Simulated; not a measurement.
# The substitutional impurity Mn_B in B (R-3m) at charge 0, part 2 of 2

One charge state (0) of a substitutional impurity in B (R-3m), run in a cell of 96 host atoms with 1 B taken out and 1 Mn put in.

Plane-wave PAW DFT, PBEsol; relaxation and single points of a defect supercell.

So far: Starting point; Relaxing the atoms, PBEsol.

**3. Single point**

Level of this step: plane-wave PAW DFT, PBEsol; single point of a neutral defect supercell on the structure relaxed with PBEsol.

This run also reports how far each state near the gap is spread.

q0.point/input.yaml

```yaml
crystal:
  checkpoint: "../q0.relax.run"
  host: checkpoint
basis:
  ecutwfc: 420
  xc_grid: 2
hamiltonian:
  xc: pbesol
kpoints:
  mp_grid: { grid: [1, 1, 1] }
scf:
  occupations: { method: fermi_dirac, width: 0.01 }
  max_iter: 60
output:
  forces: true
  eigenvalues: true
  charged_corrections:
    epsilon: [10.4, 10.4, 7.74]
    static_epsilon: [10.57, 10.57, 7.78]
    defect_position: [0.504985, 0.504985, 0.327143]
  eigenstates: { localisation: true }
  populations: true
  band_densities: [{ bands: [v1, v1] }, { bands: [c1, c1] }]
  write_density: true
  write_potential: true
  volumetric_format: npy
checkpoint:
  read: "../q0.relax.run"
  write: "../q0.point.run"
  compress: false
  write_wavefunctions: false
  write_every: 100000
```

Run with:

```console
dft run input.yaml --threads 4 --pin off --max-ram 6594MiB --backend cpu --events-out ev --progress --plain --runs-dir out
```

Numbers of over 12 decimals in the logs are rounded to 6 here.

The program printed:

```text
[...]
crystal.checkpoint: the structure is that of <dir>, a `relax` run, at its step 8: its result, under pbesol at a charge of 0 e; 96 atoms read, 0 with a starting moment; crystal.structure_sha256 for this input is
[...]
Crystal: 96 atoms, lattice volume = 686.459 Å³
Basis set: ecut = 420 eV, 13449 PW (Γ), exchange–correlation on 144×144×144 points (8 copies of the dense FFT grid, shifted against one another)
Bands: 246, of which v1, the nominal top of the filled ones, is band 150 counted from 1 (149 counted from 0)
Symmetry: 1 space group operations
[...]
k-points: 1
[...]
Stability of the state it starts from, as read at its close in the unpolarized treatment: not read negative (Ritz values of 1 − χ₀K, real part plus size of imaginary part, from 1.2 to 2.6, by its mixing steps under no symmetry)
[...]
iter 1 solved again at ethr=7.58e-12 eV; its pass at ethr=3.10e-3 eV (dr2=2.27e-8 eV) is discarded
[...]
SCF iter   6: F=-18366.588679 eV  HF=-18366.588679 eV  |F-HF|=3.64e-12  |Δ(HF+E_count)|=    0.00e0  Δρ=3.88e-9  dr2=6.67e-14  ethr=1.00e-12  ⟨swp⟩=4.0  Hψ=797  notcnv=0
SCF 1 converged in 6 iterations: F = -18366.588679 eV  dr2 = 6.67e-14
[...]
SCF converged after 6 iterations
Free energy (F): -18366.588679 eV
[...]
Internal energy: -18366.588679 eV  (E = F + TS)
E sigma→0 (E₀):  -18366.588679 eV
Fermi energy:    10.067955 eV
[...]
--- Forces (eV/Å), atoms counted from 1 ---
  atom   1  B      0.00167430     0.00172454     0.00246104
  atom   2  B      0.00040281    -0.00192069    -0.00000245
  [... 1 atom left out ...]
  atom   4  B      0.00074661     0.00197327    -0.00263445
  atom   5  B     -0.00062295    -0.00033094    -0.00191029
  atom   6  B     -0.00348144     0.00479644    -0.00108920
  [... 28 atoms left out ...]
  atom  35  B      0.00364961     0.00008218     0.00547011
  [... 3 atoms left out ...]
  atom  39  B      0.00605101     0.00085325     0.00603440
  [... 18 atoms left out ...]
  atom  58  B     -0.00552171    -0.00403781     0.00503924
  [... 2 atoms left out ...]
  atom  61  B     -0.00463519     0.00217927     0.00545601
  [... 2 atoms left out ...]
  atom  64  B      0.00596952     0.00664155    -0.00174878
  [... 9 atoms left out ...]
  atom  74  Mn     0.00363082    -0.00934119     0.00570099
  [... 5 atoms left out ...]
  atom  80  B     -0.00147947    -0.00721315     0.00163439
  [... 16 atoms left out ...]
  max |Σ_I F_I| component: 1.48e-7 eV/Å
--- Band table (eV) ---
[...]
--- Löwdin populations: 96 sites ---
  site symbol       q [e]
     0      B      3.0391
     1      B      3.0167
  [... 1 atom left out ...]
     3      B      3.0150
     4      B      3.0149
     5      B      3.1381
  [... 28 atoms left out ...]
    34      B      3.0158
  [... 3 atoms left out ...]
    38      B      3.0993
  [... 18 atoms left out ...]
    57      B      3.0157
  [... 2 atoms left out ...]
    60      B      3.0993
  [... 2 atoms left out ...]
    63      B      3.0263
  [... 9 atoms left out ...]
    73     Mn     14.3686
  [... 5 atoms left out ...]
    79      B      2.9676
  [... 16 atoms left out ...]
  spilling = 0.006040 (of n_electrons = 300.000000)
--- Band densities, each state counted as filled ---
  window                                       electrons  max residual (eV)  cut levels
  bands: [v1, v1]                               2.000000             2.3e-9           0
  bands: [c1, c1]                               2.000000             8.1e-8           0
```

Run time: 6 s. Hardware: 4 threads of Arm Neoverse V2, shared host; peak memory 0.9 GiB; 22 s of CPU time.

Reading the cycles: dr2 is the Hartree energy of the density residual (eV), the measure of convergence; HF is the Harris–Foulkes estimate of the energy, which meets the free energy F at convergence.

From eigenstates.tsv, first k-point; energies on the run's zero. The participation number counts the atoms that a state is spread over, of 96; bands count from 0.

```tsv
spin	band	energy (eV)	occupation	participation	largest share on	share
both	144	8.824	2.00	44.0	B30	0.04
both	145	8.851	2.00	9.5	Mn74	0.30
both	146	9.044	2.00	66.6	Mn74	0.03
both	147	9.328	2.00	31.5	Mn74	0.15
both	148	9.488	2.00	4.1	Mn74	0.49
both	149	9.853	2.00	6.6	Mn74	0.38
both	150	10.283	0.00	25.6	Mn74	0.17
both	151	10.729	0.00	43.9	Mn74	0.11
both	152	10.798	0.00	24.2	Mn74	0.18
both	153	11.056	0.00	78.3	Mn74	0.03
both	154	11.082	0.00	38.0	Mn74	0.13
```

Under PBEsol at the zone centre alone, the highest filled state is spread over 7 of 96 atoms, and the lowest empty one, 0.43 eV above it, is spread over 26 of 96 atoms.

Valence electrons by atom (Löwdin), nearest atoms first, with the excess over far atoms of the same element, which can also hold differences between inequivalent host sites (the log counts sites from 0):

```tsv
atom	distance from the centre (Å)	electrons	excess
Mn74	0.23	14.369	-
B61	1.75	3.099	0.114
B39	1.75	3.099	0.114
B58	1.90	3.016	0.031
B35	1.90	3.016	0.031
B80	1.93	2.968	-0.018
B6	2.00	3.138	0.153
B5	2.83	3.015	0.030
```

Smooth density of the highest filled band in the ac plane at fractional y = 0.505, through the centre, with atoms of B and Mn within 0.45 Å of it.

Ten steps, logarithmic in the rise over the least value, from '_' (-0.02 × 1e-1 Å⁻³) to '@' (9.98 × 1e-1 Å⁻³), each cell a mean:
```
______________________________________........__________
____......________________________________..______....__
__....::..________________________________________..::..
__..::::::..______________________________________......
__::::::..____....______________________________________
__..::....____..::....__________________________________
____......____::----::..______________________..________
______....____..------..____________________......______
________....____..::::..________......________....______
....____........____....________..::......______________
__....____....::..________________::::::....____________
__________..............____________......______________
____________....__..::::..________..::::::______________
__________________..----::..______..::----::..__________
__________________..--++++--______..::----::..__________
__________________..::==##%%##__......::::::....________
____________________..::++%%@@@@##==..__......__________
________________________..__==%%@@**==::________________
______________________________--****==::....____________
________________________________::----::..........______
__________________________________......________________
________________________________________________________
______________________________________........__________
______________________________________..::::..__________
```
Columns run along a (10.1 Å), rows up along c (10.1 Å). Atoms in or near the plane, at fractional coordinates: B at (0.18, 0.49), B at (0.49, 0.15), B at (0.17, 0.99), B at (0.49, 0.68), B at (0.00, 0.33), B at (0.32, 0.00), B at (0.00, 0.83), B at (0.33, 0.51), B at (0.67, 0.50), B at (0.99, 0.18), B at (0.67, 0.99), B at (0.00, 0.67), Mn at (0.51, 0.30), B at (0.82, 0.01) and more.

Smooth density of the lowest empty band in the ac plane at fractional y = 0.505, through the centre, with atoms of B and Mn within 0.45 Å of it.

Ten steps, logarithmic in the rise over the least value, from '_' (0.00 Å⁻³) to '@' (0.44 Å⁻³), each cell a mean:
```
____........::::::..______......____..__..::::::..______
______..::..__..................__________........______
..______....____________..::....______________________..
....______________________....________________________..
--..________________________....____________________::--
==--..__________________......::..____________..____..--
==--::__________________........______________......__--
----..__________________________________________........
__..______......__________..::::..__________....____....
________::::::::____________::::::::..______..::..______
______..--====--::____________....::::....__..::::..____
________::======--....________________............______
____......::----::__..__........____....__..::::::______
______....__________..__::====--::____....____..::....__
..________________..::::--####++--::..______________....
________________..::--====%%@@**..::::..________________
::________________::--++**##@@@@**........__________..::
--::______..______..--==++==@@@@**--________________::--
--::..______________..==++==++##++__________________..::
....__________________..--==::::::____________________..
..________________....::::::..________________________..
__........__________..::--==--..____________......______
______..::::..____..__..::----::____________..::....____
________::----::..______....::..________..........______
```
Columns run along a (10.1 Å), rows up along c (10.1 Å). Atoms in or near the plane, at fractional coordinates: B at (0.18, 0.49), B at (0.49, 0.15), B at (0.17, 0.99), B at (0.49, 0.68), B at (0.00, 0.33), B at (0.32, 0.00), B at (0.00, 0.83), B at (0.33, 0.51), B at (0.67, 0.50), B at (0.99, 0.18), B at (0.67, 0.99), B at (0.00, 0.67), Mn at (0.51, 0.30), B at (0.82, 0.01) and more.

Valence density in the ac plane at fractional y = 0.505, through the centre, with atoms of B and Mn within 0.45 Å of it. It is the smooth field of the valence electrons, not physical close to the nuclei.

Ten steps, logarithmic in the rise over the least value, from '0' (0 e/Å³) to '9' (22 e/Å³), each cell a mean:
```
0012223332221100122233322221
1112322222232211122222222222
2222322111123222222221001222
2223321000012222223210000122
2222221000012322222210000123
3321111111112333211111000123
3210000112222333210001112223
2210000122222222100001222222
2221000122222223210001223222
2322111222221223321112222222
1223222222211012232223222210
0122223322221001222233312210
0012223332232100122233322221
1112222222232211122222222222
2222222111124442222221001233
2223321100015886322211000122
2222221000014899632211000123
3221111100012588731111101123
3210000111122345421001122223
2210000122233332100001222222
2221000122333222210001222222
2322111222222233221112222212
1223222223211122322222222110
0122233322221001232333212210
```
Columns run along a (10.1 Å), rows up along c (10.1 Å). Atoms in or near the plane, at fractional coordinates: B at (0.18, 0.49), B at (0.49, 0.15), B at (0.17, 0.99), B at (0.49, 0.68), B at (0.00, 0.33), B at (0.32, 0.00), B at (0.00, 0.83), B at (0.33, 0.51), B at (0.67, 0.50), B at (0.99, 0.18), B at (0.67, 0.99), B at (0.00, 0.67), Mn at (0.51, 0.30), B at (0.82, 0.01) and more.

From the caveats of place-levels on the PBEsol run of this state at the zone centre alone, each cut to its opening words:

- charge 0: its only k-point is the zone centre, where a defect's energies can be off by tenths of an eV or more
- charge 0: its displacements don't fall off away from the defect: farther atoms stand 0.021 Å off the host's places

**4. Summary of results**

```json
{"charge": "0", "total moment": "none, the run has no spin polarisation", "energy over the lowest state of this charge, uncorrected": "0.68 eV", "energy gained in the first finished relaxation of this state as set up": "6.05 eV, from the randomly displaced start", "largest displacement from the ideal sites": "0.34 Å", "neighbours of Mn74": "B 1.84, B 1.94, B 1.94, B 1.95, B 1.98, B 1.98 Å", "move of Mn74 off its site": "0.23 Å", "highest filled state at the first k-point": "spread over 7 of 96 atoms", "lowest empty state at the first k-point": "0.43 eV above it, spread over 26 of 96 atoms"}
```

In words: At charge 0 the cell relaxes by 6.05 eV from its start (a figure that depends in part on that start) in its first finished relaxation; after the last one (PBEsol) atoms stand up to 0.34 Å from the ideal sites; at the first k-point the highest filled state is spread over 7 of 96 atoms and the lowest empty one lies 0.43 eV above it. place-levels (PBEsol) holds charge 0 at 2 μB (lowest) and 0 μB (0.68 eV over the lowest). Another run of this charge, with another spin or start, lies 0.68 eV lower under PBEsol at the zone centre alone, so this is not the ground state. The energy fell by 6.045 eV from the randomly displaced start; against the sites as typed, B6 ends farthest off, by 0.34 Å, once the mean shift is taken out. What this leaves open: sampling at the zone centre alone can move energies of charged and open-shell states by tenths of an eV or more in cells of this size; PBEsol makes the gap too small and tends to spread out bound carriers.

[Logs are printed without paths, hosts, clocks, repeated set-up lines and the standing remarks that a program may print on its own settings, such as how far it seeks lower states.]

[Hosts, paths, dates, database ids (printed as entryN), source tags and the programs' standing remarks are cut or masked in the printed files.]

[A defect's name tells the site on which it was built; relaxed atoms can leave that site.]

[For some hosts the program warned that the k-mesh of the response run may be too coarse for force constants and the static dielectric constant; such warnings are not shown here.]
